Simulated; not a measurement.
## Magnetic state of CrTe from several starts

A self-consistent run ends on one state, which hangs on the start. Several orders of CrTe are therefore started and their energies compared.

Method: PBE with U = 3.5 eV on Cr d; plane-wave spin-polarised DFT, collinear, PAW, self-consistent single point; PAW set soft_1.

**Measured values to reproduce.**

“Strong intrinsic room-temperature ferromagnetism in freestanding non-van der Waals ultrathin 2D crystals” (2021, pmc:8478980) reports for CrTe, NiAs-type hexagonal, by vibrating sample magnetometry (bulk CrTe grown from CrCl3 and Te, 2 K): moment (saturation moment per Cr, bulk) about 2.3 μB [saturation magnetization of bulk powder-grown sample converted to moment per Cr].

This is a report of a sequence of runs, with most program output left out.

## (1) The starting structure

It takes space group P6_3/mmc (No. 194, hexagonal). The conventional cell has a = 3.981 Å, b = 3.981 Å, c = 6.211 Å, α = 90.00°, β = 90.00°, γ = 120.00°. Nearest to Cr lie 6 Te at 2.77 Å and 2 Cr at 3.11 Å. Nearest to Te lie 6 Cr at 2.77 Å. Farther neighbours and most contacts between anions are not listed.

## (2) Start 1: ferro ++

The first start has every moment pointing the same way.

File input.yaml:

```yaml
crystal:
  lattice:
    - [3.981, 0.0, 0.0]
    - [-1.9905, 3.4476471325, 0.0]
    - [0.0, 0.0, 6.211]
  atoms:
    - { symbol: Cr, position: [0.0, 0.0, 0.0], spin: 3.0 }
    - { symbol: Cr, position: [0.0, 0.0, 0.5], spin: 3.0 }
    - { symbol: Te, position: [0.3333333333, 0.6666666667, 0.25] }
    - { symbol: Te, position: [0.6666666667, 0.3333333333, 0.75] }
magnetization:
  spin_polarized: true
kpoints:
  mp_grid: { grid: [8, 8, 4] }
hamiltonian:
  xc: pbe
  hubbard:
    sites: [{ species: Cr, l: d, u_eff: 3.5 }]
    projectors: ortho-atomic
  pseudopotentials: { kind: paw, paw: { folder: soft_1 } }
scf:
  occupations: { method: fermi_dirac, width: 0.05 }
checkpoint:
  write: ground.run
  compress: false
  write_wavefunctions: false
  write_every: 100000
```

Run with:

```
$ dft run input.yaml --threads 4 --pin off --max-ram 8192MiB --backend cpu --events-out ev --progress --plain --runs-dir out
```

Wall time 8.3 s (4 threads of Arm Neoverse N1, shared host); peak memory 0.59 GiB; 26 s of CPU time.

Site moment by atom:

```
atom  site moment (μB)
 Cr1              3.87
 Cr2              3.87
 Te3             -0.21
 Te4             -0.21
```

The run ends ferromagnetic, with moments up to 3.87 μB.

## (3) Run 2 (antiferro +−)

Opposed moments come next; the k mesh has the same density, so that energies compare.

To compare like with like, the orbital state of the lowest run so far is carried over.

File input.yaml:

```yaml
crystal:
  lattice:
    - [3.981, 0.0, 0.0]
    - [-1.9905, 3.4476471325, 0.0]
    - [0.0, 0.0, 6.211]
  atoms:
    - { symbol: Cr, position: [0.0, 0.0, 0.0], spin: 3.0 }
    - { symbol: Cr, position: [0.0, 0.0, 0.5], spin: -3.0 }
    - { symbol: Te, position: [0.3333333333, 0.6666666667, 0.25] }
    - { symbol: Te, position: [0.6666666667, 0.3333333333, 0.75] }
magnetization:
  spin_polarized: true
kpoints:
  mp_grid: { grid: [8, 8, 4] }
hamiltonian:
  xc: pbe
  hubbard:
    occupation_matrices:
      a0_more:
        matrix:
          - [0.9771, 0.0, 0.0, 0.0, 0.0]
          - [0.0, 0.8889, 0.0, 0.0, -0.0666]
          - [0.0, 0.0, 0.8889, -0.0666, 0.0]
          - [0.0, 0.0, -0.0666, 0.9352, 0.0]
          - [0.0, -0.0666, 0.0, 0.0, 0.9352]
      a0_less:
        matrix:
          - [0.0431, 0.0, 0.0, 0.0, 0.0]
          - [0.0, 0.102, 0.0, 0.0, 0.0493]
          - [0.0, 0.0, 0.102, 0.0493, 0.0]
          - [0.0, 0.0, 0.0493, 0.0688, 0.0]
          - [0.0, 0.0493, 0.0, 0.0, 0.0688]
      a1_more:
        matrix:
          - [0.9771, 0.0, 0.0, 0.0, 0.0]
          - [0.0, 0.8889, 0.0, 0.0, 0.0666]
          - [0.0, 0.0, 0.8889, 0.0666, 0.0]
          - [0.0, 0.0, 0.0666, 0.9352, 0.0]
          - [0.0, 0.0666, 0.0, 0.0, 0.9352]
      a1_less:
        matrix:
          - [0.0431, 0.0, 0.0, 0.0, 0.0]
          - [0.0, 0.102, 0.0, 0.0, -0.0493]
          - [0.0, 0.0, 0.102, -0.0493, 0.0]
          - [0.0, 0.0, -0.0493, 0.0688, 0.0]
          - [0.0, -0.0493, 0.0, 0.0, 0.0688]
    sites:
      - { site: 0, l: d, u_eff: 3.5, starting_ns: [{ spin: up, occupation_matrix: a0_more }, { spin: down, occupation_matrix: a0_less }] }
      - { site: 1, l: d, u_eff: 3.5, starting_ns: [{ spin: up, occupation_matrix: a1_less }, { spin: down, occupation_matrix: a1_more }] }
    projectors: ortho-atomic
  pseudopotentials: { kind: paw, paw: { folder: soft_1 } }
scf:
  occupations: { method: fermi_dirac, width: 0.05 }
  lower_state_search: "off"
checkpoint:
  write: ground.run
  compress: false
  write_wavefunctions: false
  write_every: 100000
```

It took 8.6 s on 4 threads; peak memory 0.62 GiB.

Site moment by atom:

```
atom  site moment (μB)
 Cr1              3.82
 Cr2             -3.82
 Te3              0.00
 Te4              0.00
```

The run ends antiferromagnetic, with moments up to 3.82 μB, 145 meV an atom above the first run in free energy.

## (4) Order 3, typed as antiferro q=(0,0,1/2) +−+−

Wavevectors q are in fractions of the reciprocal vectors of the first cell as typed.

To compare like with like, the orbital state of the lowest run so far is carried over.

The cell is doubled to 8 atoms to hold this order.

input.yaml, as its differences from that of step 3:

```diff
@@ -4,3 +4,3 @@
     - [-1.9905, 3.4476471325, 0.0]
-    - [0.0, 0.0, 6.211]
+    - [0.0, 0.0, 12.422]
   atoms:
@@ -8,4 +8,8 @@
     - { symbol: Cr, position: [0.0, 0.0, 0.5], spin: -3.0 }
-    - { symbol: Te, position: [0.3333333333, 0.6666666667, 0.25] }
-    - { symbol: Te, position: [0.6666666667, 0.3333333333, 0.75] }
+    - { symbol: Cr, position: [0.0, 0.0, 0.25], spin: 3.0 }
+    - { symbol: Cr, position: [0.0, 0.0, 0.75], spin: -3.0 }
+    - { symbol: Te, position: [0.3333333333, 0.6666666667, 0.125] }
+    - { symbol: Te, position: [0.3333333333, 0.6666666667, 0.625] }
+    - { symbol: Te, position: [0.6666666667, 0.3333333333, 0.375] }
+    - { symbol: Te, position: [0.6666666667, 0.3333333333, 0.875] }
 magnetization:
@@ -13,3 +17,3 @@
 kpoints:
-  mp_grid: { grid: [8, 8, 4] }
+  mp_grid: { grid: [8, 8, 2] }
 hamiltonian:
@@ -48,3 +52,5 @@
       - { site: 0, l: d, u_eff: 3.5, starting_ns: [{ spin: up, occupation_matrix: a0_more }, { spin: down, occupation_matrix: a0_less }] }
-      - { site: 1, l: d, u_eff: 3.5, starting_ns: [{ spin: up, occupation_matrix: a1_less }, { spin: down, occupation_matrix: a1_more }] }
+      - { site: 1, l: d, u_eff: 3.5, starting_ns: [{ spin: up, occupation_matrix: a0_less }, { spin: down, occupation_matrix: a0_more }] }
+      - { site: 2, l: d, u_eff: 3.5, starting_ns: [{ spin: up, occupation_matrix: a1_more }, { spin: down, occupation_matrix: a1_less }] }
+      - { site: 3, l: d, u_eff: 3.5, starting_ns: [{ spin: up, occupation_matrix: a1_less }, { spin: down, occupation_matrix: a1_more }] }
     projectors: ortho-atomic
```

Elapsed: 16 s, on 4 threads; peak memory 0.86 GiB.

Site moment by atom:

```
atom  site moment (μB)
 Cr1              3.85
 Cr2             -3.85
 Cr3              3.85
 Cr4             -3.85
 Te5             -0.21
 Te6              0.21
 Te7              0.00
 Te8              0.00
```

The run ends antiferromagnetic, with moments up to 3.85 μB, 67.9 meV an atom above the first run in free energy.

## (5) Order 4, typed as antiferro q=(0,1/2,0) +−−+

A self-consistent run from these starting moments shows which magnetic state they lead to.

The shells start from the occupation matrices of the lowest run so far, in the hope that the orders share one orbital state.

The cell is doubled to 8 atoms to hold this order.

This run holds the same structure in another cell (b 3.981 → 7.962 Å, c 12.422 → 6.211 Å).

input.yaml, as its differences from that of step 4:

```diff
@@ -3,13 +3,13 @@
     - [3.981, 0.0, 0.0]
-    - [-1.9905, 3.4476471325, 0.0]
-    - [0.0, 0.0, 12.422]
+    - [-3.981, 6.895294265, 0.0]
+    - [0.0, 0.0, 6.211]
   atoms:
     - { symbol: Cr, position: [0.0, 0.0, 0.0], spin: 3.0 }
+    - { symbol: Cr, position: [0.0, 0.5, 0.0], spin: -3.0 }
     - { symbol: Cr, position: [0.0, 0.0, 0.5], spin: -3.0 }
-    - { symbol: Cr, position: [0.0, 0.0, 0.25], spin: 3.0 }
-    - { symbol: Cr, position: [0.0, 0.0, 0.75], spin: -3.0 }
-    - { symbol: Te, position: [0.3333333333, 0.6666666667, 0.125] }
-    - { symbol: Te, position: [0.3333333333, 0.6666666667, 0.625] }
-    - { symbol: Te, position: [0.6666666667, 0.3333333333, 0.375] }
-    - { symbol: Te, position: [0.6666666667, 0.3333333333, 0.875] }
+    - { symbol: Cr, position: [0.0, 0.5, 0.5], spin: 3.0 }
+    - { symbol: Te, position: [0.3333333333, 0.3333333334, 0.25] }
+    - { symbol: Te, position: [0.3333333333, 0.8333333333, 0.25] }
+    - { symbol: Te, position: [0.6666666667, 0.1666666666, 0.75] }
+    - { symbol: Te, position: [0.6666666667, 0.6666666666, 0.75] }
 magnetization:
@@ -17,3 +17,3 @@
 kpoints:
-  mp_grid: { grid: [8, 8, 2] }
+  mp_grid: { grid: [8, 4, 4] }
 hamiltonian:
@@ -53,4 +53,4 @@
       - { site: 1, l: d, u_eff: 3.5, starting_ns: [{ spin: up, occupation_matrix: a0_less }, { spin: down, occupation_matrix: a0_more }] }
-      - { site: 2, l: d, u_eff: 3.5, starting_ns: [{ spin: up, occupation_matrix: a1_more }, { spin: down, occupation_matrix: a1_less }] }
-      - { site: 3, l: d, u_eff: 3.5, starting_ns: [{ spin: up, occupation_matrix: a1_less }, { spin: down, occupation_matrix: a1_more }] }
+      - { site: 2, l: d, u_eff: 3.5, starting_ns: [{ spin: up, occupation_matrix: a1_less }, { spin: down, occupation_matrix: a1_more }] }
+      - { site: 3, l: d, u_eff: 3.5, starting_ns: [{ spin: up, occupation_matrix: a1_more }, { spin: down, occupation_matrix: a1_less }] }
     projectors: ortho-atomic
```

The job ended after 18 s (4 threads; peak memory 1.3 GiB; 72 s of CPU time).

The run ends antiferromagnetic, with moments up to 3.82 μB, 69.0 meV an atom above the first run in free energy.

## (6) Start 5: antiferro q=(0,1/2,0) +−+−

The density is converged from the given moments; the state reached depends on that start.

To compare like with like, the orbital state of the lowest run so far is carried over.

The cell is doubled to 8 atoms to hold this order.

input.yaml, as its differences from that of step 5:

```diff
@@ -8,4 +8,4 @@
     - { symbol: Cr, position: [0.0, 0.5, 0.0], spin: -3.0 }
-    - { symbol: Cr, position: [0.0, 0.0, 0.5], spin: -3.0 }
-    - { symbol: Cr, position: [0.0, 0.5, 0.5], spin: 3.0 }
+    - { symbol: Cr, position: [0.0, 0.0, 0.5], spin: 3.0 }
+    - { symbol: Cr, position: [0.0, 0.5, 0.5], spin: -3.0 }
     - { symbol: Te, position: [0.3333333333, 0.3333333334, 0.25] }
@@ -53,4 +53,4 @@
       - { site: 1, l: d, u_eff: 3.5, starting_ns: [{ spin: up, occupation_matrix: a0_less }, { spin: down, occupation_matrix: a0_more }] }
-      - { site: 2, l: d, u_eff: 3.5, starting_ns: [{ spin: up, occupation_matrix: a1_less }, { spin: down, occupation_matrix: a1_more }] }
-      - { site: 3, l: d, u_eff: 3.5, starting_ns: [{ spin: up, occupation_matrix: a1_more }, { spin: down, occupation_matrix: a1_less }] }
+      - { site: 2, l: d, u_eff: 3.5, starting_ns: [{ spin: up, occupation_matrix: a1_more }, { spin: down, occupation_matrix: a1_less }] }
+      - { site: 3, l: d, u_eff: 3.5, starting_ns: [{ spin: up, occupation_matrix: a1_less }, { spin: down, occupation_matrix: a1_more }] }
     projectors: ortho-atomic
```

The job ended after 52 s (4 threads; peak memory 1.4 GiB).

The run ends antiferromagnetic, with moments up to 3.81 μB, 103 meV an atom above the first run in free energy.

## (7) The states side by side

Lowest of the starts tried; no proof of the ground state. Ranking, by row:

```
               typed order        final state  order kept  energy over the lowest (meV an atom)  energy (meV a magnetic atom)  largest moment (μB)  net moment (μB a cell)  atoms
                  ferro ++      ferromagnetic         yes                                     0                             0                3.874                       8      4
antiferro q=(0,0,1/2) +-+-  antiferromagnetic         yes                                 67.91                         135.8                3.847                       0      8
antiferro q=(0,1/2,0) +--+  antiferromagnetic         yes                                 69.05                         138.1                3.822                       0      8
antiferro q=(0,1/2,0) +-+-  antiferromagnetic         yes                                 103.5                           207                3.813                       0      8
              antiferro +-  antiferromagnetic         yes                                 144.8                         289.7                3.819                       0      4
```

## (8) Check by the couplings

Couplings from a run on the lowest state (constrained moments), the nearest shells, then any above a tenth of the largest J:

```
 pair  distance (Å)  mean J (meV)  range within the shell (meV)
Cr–Cr          3.11         -12.9                             0
Cr–Cr          3.98          2.88                             0
Cr–Cr          5.05          5.77                             0
Cr–Cr          6.21          1.20                             0
Cr–Cr          6.90         0.111                             0
Cr–Cr          7.38         0.936                             0
Cr–Cr          7.56         0.478                             0
Cr–Cr          7.96         0.264                             0
Cr–Cr          9.28         0.891                           1.5
```

With E = −Σ J e·e over ordered pairs, summed pair by pair out to 11.59 Å, the orders cost (meV a magnetic atom):

```
               typed order  self-consistent  from the couplings
                  ferro ++              0.0                 0.0
antiferro q=(0,0,1/2) +-+-            135.8               107.6
antiferro q=(0,1/2,0) +--+            138.1                57.3
antiferro q=(0,1/2,0) +-+-            207.0               154.9
              antiferro +-            289.7               106.2
```

## (9) Summary of results

```yaml
lowest_state_found: ferromagnetic (typed ferro ++)
largest_site_moment_in_that_state: 3.87 μB
net_moment_a_cell_in_that_state: 8 μB
next_state: antiferromagnetic, 136 meV a magnetic atom higher
```

Of the runs that finished, the ferromagnetic state from the start «ferro ++» lies lowest, with moments up to 3.87 μB, 136 meV a magnetic atom below the next, an antiferromagnetic state. The moments on Cr change by no more than 2 % between the orders, so they keep their size. The couplings rank the orders otherwise than the self-consistent runs; why was not tested.

To bear in mind: Only free energies at a smearing of 0.05 eV are compared; with states at the Fermi level the differences shift at zero width. Only 5 distinct collinear end states were compared; further patterns, canted and longer-period orders are not in the ranking. Computed site moments are spin alone, and a bulk measurement is set against the net moment of the parallel state; measured ones hold the orbital part as well. The cell is a database entry; whether it is the phase that this substance takes at low temperature was not checked, so the results belong to this structure alone. This state has no gap, for one spin at least. Whether the real crystal is a metal was not checked: correlation or a distortion that this level or cell lacks can open a gap in such compounds, and a U can create order in a metal.

Comparison with the measured values:

| quantity | measured | PBE with U = 3.5 eV on Cr d |
| --- | --- | --- |
| moment (net of the parallel state, a Cr) (μB) | 2.3 | 4.00 (+73.9 %) |

Measured values from pmc:8478980 (2021).

**Verdict.** The moment is off by +73.9 %. No cell relaxation is part of this session.

[Logs and program files are shortened in this print: banners, set-up blocks, solver, clock and traceback lines can be left out without a mark of their own.]

[Logs are printed without paths, hosts, clocks, repeated set-up lines and the standing remarks that a program may print on its own settings, such as how far it seeks lower states.]

[Hosts, paths, dates, database ids (printed as entryN), source tags and the programs' standing remarks are cut or masked in the printed files.]

[Where a cell is said to come from a database of computed structures, the database is the Materials Project.]
